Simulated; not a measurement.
**Optical response of PbSe (Clausthalite)**

Aim: the dielectric function of PbSe (Clausthalite), and the optical constants that follow from it.

Method: DFT, PBE, plane-wave PAW, default files, scalar-relativistic, independent-particle optical response without local fields.

The experiments to compare with:

For PbSe, cubic rock salt (undoped, melt-grown polycrystalline PbSe, 300 K), “Multiple valence bands convergence and strong phonon scattering lead to high thermoelectric performance in p-type PbSe” (2022, pmc:9296461) gives, by infrared diffuse reflectance: band gap (optical gap from Kubelka-Munk analysis) about 0.24 eV [optical gap from Kubelka-Munk diffuse reflectance of a polycrystalline sample …].

Most raw output is cut from this account.

### Step 1. The starting structure

It takes space group Fm-3m (No. 225, cubic). The conventional cell has a = 6.121 Å, b = 6.121 Å, c = 6.121 Å, α = 90.00°, β = 90.00°, γ = 90.00°. Nearest to Pb lie 6 Se at 3.06 Å. Nearest to Se lie 6 Pb at 3.06 Å. Farther neighbours and most contacts between anions are not listed.

### Step 2. Ground state and bands

First the ground state: is it a metal or has it a gap?

This step: DFT, PBE, plane-wave PAW, default files, scalar-relativistic, ground state.

Input file input.yaml:

```yaml
crystal:
  lattice:
    - [0.0, 3.06065, 3.06065]
    - [3.06065, 0.0, 3.06065]
    - [3.06065, 3.06065, 0.0]
  atoms:
    - { symbol: Pb, position: [0.0, 0.0, 0.0] }
    - { symbol: Se, position: [0.5, 0.5, 0.5] }
kpoints:
  mp_grid: { grid: [6, 6, 6] }
  band_path:
    path:
      - [[0.0, 0.0, 0.0], [0.5, 0.0, 0.5], [0.5, 0.25, 0.75], [0.375, 0.375, 0.75], [0.0, 0.0, 0.0], [0.5, 0.5, 0.5], [0.625, 0.25, 0.625], [0.5, 0.25, 0.75], [0.5, 0.5, 0.5], [0.375, 0.375, 0.75]]
      - [[0.625, 0.25, 0.625], [0.5, 0.0, 0.5]]
    npoints: 7
scf:
  occupations: { method: fermi_dirac, width: 0.05 }
  n_extra_bands: 6
hamiltonian:
  xc: pbe
  pseudopotentials: { kind: paw }
output:
  forces: true
  stress: true
  populations: true
  write_bands: true
  write_density: true
  write_potential: true
  elf: true
  volumetric_format: npy
```

On the command line:

```sh
> dft run input.yaml --threads 4 --pin off --max-ram 8192MiB --backend cpu --events-out ev --progress --plain --runs-dir out
```

The job ended after 1.1 s (4 threads of Arm Neoverse V1, shared host; peak memory 0.34 GiB; 3.4 s of CPU time).

This step gave:

| Item | Value |
| --- | --- |
| free energy | -17376.6062 eV |
| Fermi energy | 9.175 eV |
| gap by band count | 0.2878 eV |
| electrons | 30 |
| symmetry operations | 48 |
| pressure | 2.367 GPa |
| volume | 57.34 Å³ |
| gap on the path | 0.2878 eV |
| least direct gap on the path | 0.2878 eV |

There is a gap, 0.29 eV on the path, so no carriers' term is needed. The cell is left with a pressure of 2.4 GPa, as it stands unrelaxed at this level.

The electronic bands at the labelled points (eV, zero at the Fermi level; v1 is the highest filled band, c1 the lowest empty one):

| point | v4 | v3 | v2 | v1 | c1 | c2 | c3 | c4 |
| --- | --- | --- | --- | --- | --- | --- | --- | --- |
| Γ | -6.44 | -2.03 | -2.03 | -2.03 | 4.57 | 4.57 | 4.57 | 6.38 |
| 0.57 of the way | -7.62 | -2.90 | -2.90 | -2.44 | 2.86 | 4.17 | 4.75 | 4.75 |
| X | -7.52 | -5.13 | -3.38 | -3.38 | 3.55 | 5.46 | 5.46 | 5.90 |
| 0.57 of the way | -7.93 | -4.87 | -3.80 | -2.13 | 3.30 | 4.08 | 5.47 | 6.16 |
| W | -8.15 | -4.38 | -4.38 | -0.94 | 1.74 | 4.80 | 4.80 | 7.58 |
| 0.43 of the way | -8.16 | -4.61 | -3.88 | -1.41 | 2.23 | 4.38 | 5.12 | 6.60 |
| K | -8.18 | -4.73 | -2.88 | -2.54 | 3.24 | 3.87 | 5.29 | 5.68 |
| 0.57 of the way | -7.68 | -2.80 | -1.57 | -0.78 | 1.50 | 2.29 | 4.04 | 6.71 |
| Γ | -6.44 | -2.03 | -2.03 | -2.03 | 4.57 | 4.57 | 4.57 | 6.38 |
| 0.43 of the way | -7.44 | -1.91 | -1.91 | -1.36 | 2.42 | 3.08 | 3.08 | 6.25 |
| L | -8.94 | -1.62 | -1.62 | -0.14 | 0.14 | 1.55 | 1.55 | 8.40 |
| 0.43 of the way | -8.75 | -3.03 | -2.07 | -1.30 | 1.39 | 2.26 | 3.38 | 7.55 |
| U | -8.18 | -4.73 | -2.88 | -2.54 | 3.24 | 3.87 | 5.29 | 5.68 |
| 0.43 of the way | -8.16 | -4.66 | -3.64 | -1.70 | 2.53 | 4.24 | 5.19 | 6.26 |
| W | -8.15 | -4.38 | -4.38 | -0.94 | 1.74 | 4.80 | 4.80 | 7.58 |
| 0.43 of the way | -8.52 | -3.65 | -3.33 | -0.98 | 1.36 | 3.67 | 4.25 | 7.42 |
| L | -8.94 | -1.62 | -1.62 | -0.14 | 0.14 | 1.55 | 1.55 | 8.40 |
| 0.57 of the way | -8.62 | -3.62 | -2.30 | -1.70 | 1.95 | 2.67 | 4.09 | 7.06 |
| K | -8.18 | -4.73 | -2.88 | -2.54 | 3.24 | 3.87 | 5.29 | 5.68 |
| jump to U | -8.18 | -4.73 | -2.88 | -2.54 | 3.24 | 3.87 | 5.29 | 5.68 |
| 0.43 of the way | -7.80 | -5.00 | -3.21 | -3.07 | 3.71 | 4.81 | 5.16 | 5.68 |
| X | -7.52 | -5.13 | -3.38 | -3.38 | 3.55 | 5.46 | 5.46 | 5.90 |

Electrostatic potential energy in the ac plane of the conventional cell at fractional y = 0.000, with atoms of Pb and Se within 0.2 Å of it. With pseudopotentials it is smooth inside the atoms' cores, unlike the true potential.

Values in eV, 9 rows by 16 columns, each cell a mean:
```
-26 -29 -12   6  10   5  -8  -5  -3  -8  -1   9   9  -2 -25 -28
 -5   0   7  11  12  11   8   3   2   6  10  12  11   9   4  -4
  7   9  11  12  12  10   8   4   3   6   9  11  12  11  10   7
 -6  -7   2  10   9   2 -18 -28 -28 -25  -6   8  10   7  -4  -7
  2  -6  -5   8   8  -6 -31 -22 -18 -30 -19   5   9   2  -9   0
 -6  -4   6  11  10   5 -10 -22 -24 -17   0   9  11   9   0  -5
  8   9  11  12  12  11   9   8   7   8  10  12  12  11  10   9
-15  -7   4  10  11  10   5  -1  -2   2   9  11  11   7  -2 -13
-21 -30 -17   6   9   3  -9  -2   0  -7  -4   9   8  -5 -29 -25
```

Valence density in the ac plane of the conventional cell at fractional y = 0.000, with atoms of Pb and Se within 0.2 Å of it. It is the smooth field of the valence electrons, not physical close to the nuclei.

Ten steps, logarithmic in the rise over the least value, from '0' (0 e/Å³) to '9' (33 e/Å³), each cell a mean:
```
65310126984100246
53200113542100134
21100011221000012
10000000110000000
10000000100000000
21100011221000011
43100023443100124
86210135664201248
97310136764211259
74210125653100136
32100012332100112
11000001110000011
00000000000000000
11000001110000001
32100012321100123
54210124763100135
75310137984211256
```

### Step 3. Spectrum

With the density converged, the vertical transitions are summed over the zone.

This step: DFT, PBE, plane-wave PAW, default files, scalar-relativistic, independent-particle optical response without local fields.

input.yaml, the sections that differ from step 2:

```yaml
kpoints:
  mp_grid: { grid: [6, 6, 6] }
scf:
  occupations: { method: gaussian, width: 0.02 }
output:
  optics:
    e_range: [0, 20]
    de: 0.05
    sigma: 0.1
    nscf_kmesh: { grid: [10, 10, 10] }
    bands: { spectra_wanted_up_to: 20 }
# crystal, hamiltonian: as in step 2
```

Elapsed: 9 s, on 4 threads; peak memory 0.81 GiB.

Read-outs, printed or worked out from the files:

* electronic dielectric constant ε∞, mean over x, y and z (by symmetry where fewer were run): 22.88
* absorption onset, first axis (α over 10⁴ cm⁻¹, or the direct gap if that lies higher): 0.5419 eV
* main peak of Im epsilon, first axis: 2.546 eV
* centre of weight of the strongest loss peak in the window: 14.91 eV
* photocurrent from vertical transitions in a film 500 nm thick on a perfect mirror (two passes), AM1.5G, no front reflection, all carriers collected: 64.36 mA/cm²
* least direct gap on the mesh: 0.2874 eV
* bands summed: 45
* spectra valid up to: 29.50 eV
* program's estimate of the k-sum error in Im epsilon: 0.29 %
* electrons in the f-sum: 19.58

Im ε, any direction against photon energy; read off at these points:

| photon energy (eV) | Im ε, any direction |
| --- | --- |
| 0.0 | 0 |
| 0.5 | 1.66 |
| 1.0 | 4.33 |
| 1.5 | 10.9 |
| 2.0 | 24.7 |
| 2.5 | 52.2 |
| 3.0 | 24.0 |
| 3.5 | 14.7 |
| 4.0 | 8.16 |
| 4.5 | 4.95 |
| 5.0 | 3.42 |
| 5.5 | 2.80 |
| 6.0 | 2.46 |
| 6.5 | 2.69 |
| 7.0 | 4.20 |
| 7.5 | 2.92 |
| 8.0 | 4.76 |
| 8.5 | 2.94 |
| 9.0 | 2.13 |
| 9.5 | 2.17 |
| 10.0 | 2.15 |
| 10.5 | 1.75 |
| 11.0 | 1.56 |
| 11.5 | 1.35 |
| 12.0 | 1.15 |
| 12.5 | 0.946 |
| 13.0 | 0.831 |
| 13.5 | 0.613 |
| 14.0 | 0.448 |
| 14.5 | 0.390 |
| 15.0 | 0.348 |
| 15.5 | 0.312 |
| 16.0 | 0.333 |
| 16.5 | 0.325 |
| 17.0 | 0.319 |
| 17.5 | 0.317 |
| 18.0 | 0.507 |
| 18.5 | 0.649 |
| 19.0 | 0.650 |
| 19.5 | 0.507 |
| 20.0 | 0.464 |

Table of Re ε, any direction by photon energy:

| photon energy (eV) | Re ε, any direction |
| --- | --- |
| 0 | 22.9 |
| 1 | 26.6 |
| 2 | 34.2 |
| 3 | -15.0 |
| 4 | -9.13 |
| 5 | -4.25 |
| 6 | -1.49 |
| 7 | -0.819 |
| 8 | -0.953 |
| 9 | -0.904 |
| 10 | -1.11 |
| 11 | -0.819 |
| 12 | -0.657 |
| 13 | -0.531 |
| 14 | -0.238 |
| 15 | 0.0733 |
| 16 | 0.324 |
| 17 | 0.485 |
| 18 | 0.764 |
| 19 | 0.496 |
| 20 | 0.538 |

The reflectivity at normal incidence, any direction has structure finer than the step of the table below, so its rows give means over 0.5 eV, whole bins alone (the curve runs from 0 to 20 eV). Peaks (eV: height): 2.85: 70.8, 7.10: 37.7, 8.20: 41.3, 13.55: 40.3.

Table of reflectivity at normal incidence, any direction by photon energy; means over each step:

| photon energy (eV) | reflectivity at normal incidence, any direction (%) |
| --- | --- |
| 0.5 | 44.0 |
| 1.0 | 46.0 |
| 1.5 | 49.6 |
| 2.0 | 55.6 |
| 2.5 | 65.3 |
| 3.0 | 69.6 |
| 3.5 | 67.1 |
| 4.0 | 68.2 |
| 4.5 | 66.0 |
| 5.0 | 61.0 |
| 5.5 | 50.0 |
| 6.0 | 39.6 |
| 6.5 | 26.2 |
| 7.0 | 31.1 |
| 7.5 | 23.4 |
| 8.0 | 34.9 |
| 8.5 | 39.7 |
| 9.0 | 34.1 |
| 9.5 | 34.1 |
| 10.0 | 34.5 |
| 10.5 | 35.7 |
| 11.0 | 34.5 |
| 11.5 | 35.2 |
| 12.0 | 34.2 |
| 12.5 | 35.9 |
| 13.0 | 35.3 |
| 13.5 | 38.4 |
| 14.0 | 34.5 |
| 14.5 | 26.9 |
| 15.0 | 18.9 |
| 15.5 | 11.9 |
| 16.0 | 7.70 |
| 16.5 | 5.32 |
| 17.0 | 3.79 |
| 17.5 | 1.88 |
| 18.0 | 2.28 |
| 18.5 | 3.92 |
| 19.0 | 5.56 |
| 19.5 | 4.94 |

Values under 1 per cm are given as 1. Absorption coefficient, any direction against photon energy:

| photon energy (eV) | absorption coefficient, any direction (1/cm) |
| --- | --- |
| 0.000 | 1 |
| 0.500 | 8560 |
| 1.000 | 42427 |
| 1.500 | 1.5e5 |
| 2.000 | 4.1e5 |
| 2.500 | 1.2e6 |
| 3.000 | 1.4e6 |
| 3.500 | 1.4e6 |
| 4.000 | 1.3e6 |
| 4.500 | 1.2e6 |
| 5.000 | 1.1e6 |
| 5.500 | 9.8e5 |
| 6.000 | 9.0e5 |
| 6.500 | 8.0e5 |
| 7.000 | 1.1e6 |
| 7.500 | 8.6e5 |
| 8.000 | 1.4e6 |
| 8.500 | 1.3e6 |
| 9.000 | 1.2e6 |
| 9.500 | 1.3e6 |
| 10.000 | 1.3e6 |
| 10.500 | 1.3e6 |
| 11.000 | 1.3e6 |
| 11.500 | 1.3e6 |
| 12.000 | 1.2e6 |
| 12.500 | 1.2e6 |
| 13.000 | 1.1e6 |
| 13.500 | 1.1e6 |
| 14.000 | 8.7e5 |
| 14.500 | 7.2e5 |
| 15.000 | 5.7e5 |
| 15.500 | 4.5e5 |
| 16.000 | 4.3e5 |
| 16.500 | 3.9e5 |
| 17.000 | 3.8e5 |
| 17.500 | 3.3e5 |
| 18.000 | 5.0e5 |
| 18.500 | 6.7e5 |
| 19.000 | 7.7e5 |
| 19.500 | 6.5e5 |
| 20.000 | 6.0e5 |

Loss function −Im 1/ε at q → 0, any direction against energy loss; read off at these points:

| energy loss (eV) | loss function −Im 1/ε at q → 0, any direction |
| --- | --- |
| 0.00 | 0 |
| 0.50 | 0.00284 |
| 1.00 | 0.00597 |
| 1.50 | 0.0104 |
| 2.00 | 0.0139 |
| 2.50 | 0.0182 |
| 3.00 | 0.0300 |
| 3.50 | 0.0438 |
| 4.00 | 0.0544 |
| 4.50 | 0.0763 |
| 5.00 | 0.115 |
| 5.50 | 0.204 |
| 6.00 | 0.298 |
| 6.50 | 0.368 |
| 7.00 | 0.229 |
| 7.50 | 0.336 |
| 8.00 | 0.202 |
| 8.50 | 0.269 |
| 9.00 | 0.398 |
| 9.50 | 0.369 |
| 10.00 | 0.368 |
| 10.50 | 0.432 |
| 11.00 | 0.503 |
| 11.50 | 0.556 |
| 12.00 | 0.656 |
| 12.50 | 0.723 |
| 13.00 | 0.855 |
| 13.50 | 0.988 |
| 14.00 | 1.74 |
| 14.50 | 2.47 |
| 14.80 | 2.79 |
| 15.00 | 2.75 |
| 15.50 | 2.16 |
| 16.00 | 1.54 |
| 16.50 | 1.15 |
| 17.00 | 0.948 |
| 17.50 | 0.554 |
| 18.00 | 0.603 |
| 18.50 | 0.732 |
| 19.00 | 0.973 |
| 19.25 | 1.05 |
| 19.50 | 1.03 |
| 20.00 | 0.920 |

At chosen wavelengths:

| wavelength (nm) | n | k | R (%) | 1/α |
| --- | --- | --- | --- | --- |
| 1550 | 5.05 | 0.294 | 44.9 | 419 nm |
| 1064 | 5.30 | 0.548 | 47.0 | 154 nm |
| 633 | 6.14 | 1.862 | 54.9 | 27 nm |
| 450 | 3.81 | 5.336 | 70.5 | 6.7 nm |
| 365 | 2.05 | 3.885 | 66.4 | 7.5 nm |
| 248 | 0.78 | 2.203 | 61.3 | 9.0 nm |
| 193 | 1.05 | 1.227 | 26.5 | 13 nm |

In reflection the computed colour is faintly blue: x = 0.295, y = 0.312, luminous reflectivity 60 %.

The f-sum over the summed bands holds 19.6 of the cell's 30 electrons outside the frozen cores, 22 of which lie in bands more than 12 eV below the Fermi level, whose transitions come at higher energies. Up to 20 eV the strength has a mean oscillator energy of 3.4 eV, well above the main peak, so higher transitions carry much of it.

### Step 4. Outcome

```yaml
gap_on_the_path: 0.288 eV
least_direct_gap_on_the_path: 0.288 eV
electronic_dielectric_constant_eps_infinity_mean_over_x_y_and_z_by_symmetry_where_fewer_were_run_independent_particles: 22.9
absorption_onset_first_axis_alpha_over_1e4_cm_minus1_or_the_direct_gap_if_that_lies_higher: 0.542 eV
main_peak_of_im_epsilon_first_axis: 2.55 eV
centre_of_weight_of_the_strongest_loss_peak_in_the_window_first_axis: 14.9 eV
photocurrent_from_vertical_transitions_in_a_film_500_nm_thick_on_a_perfect_mirror_two_passes_am1p5g_no_front_reflection_all_carriers_collected: 64.4 mA/cm²
```

At this level (PBE, independent particles) PbSe has ε∞ = 22.9 and n = 5.05 at 1550 nm; absorption sets in near 0.5 eV, and Im ε peaks at 2.5 eV. The gap on the path is direct, 0.29 eV. The absorption coefficient passes 10⁴ cm⁻¹ at 0.54 eV, in the infrared, so it absorbs across the visible. The strongest loss structure up to 20 eV has its centre of weight at 14.9 eV; a free-electron gas of the 19.6 electrons in the f-sum would put its plasmon at 21.7 eV. Distinct maxima of Im ε, read by a parabola through the highest points, lie at 2.55 eV (53) and 7.98 eV (4.8). The f-sum over the summed bands holds 19.6 of the cell's 30 electrons outside the frozen cores, 22 of which lie in bands more than 12 eV below the Fermi level, whose transitions come at higher energies. Up to 20 eV the strength has a mean oscillator energy of 3.4 eV, well above the main peak, so higher transitions carry much of it. In reflection the computed colour is faintly blue: x = 0.295, y = 0.312, luminous reflectivity 60 %. Excitons and phonon-assisted transitions are missing, and so are local fields; PBE gaps are as a rule too small, which pulls the onset down and ε∞ up, while the missing spin-orbit coupling works the other way with such heavy atoms. In the base run ε includes the program's bounded estimate of what the bands above those summed add. Spin-orbit coupling is left out although heavy atoms are present.

Calculation against experiment:

| quantity | measured | PBE |
| --- | --- | --- |
| band gap (least gap) (eV) | 0.24 | 0.29 (+0.05 eV) |

Measured values from pmc:9296461 (2022).

How well it matches: The band gap is off by +0.05 eV. An optical gap can lie under the band gap by the exciton's binding. Spin-orbit coupling, left out here, can change the gap with such heavy elements. Zero-point and thermal motion shift the measured gap. No cell relaxation is part of this session.

[Logs are printed without paths, hosts, clocks, repeated set-up lines and the standing remarks that a program may print on its own settings, such as how far it seeks lower states.]

[Hosts, paths, dates, database ids (printed as entryN), source tags and the programs' standing remarks are cut or masked in the printed files.]
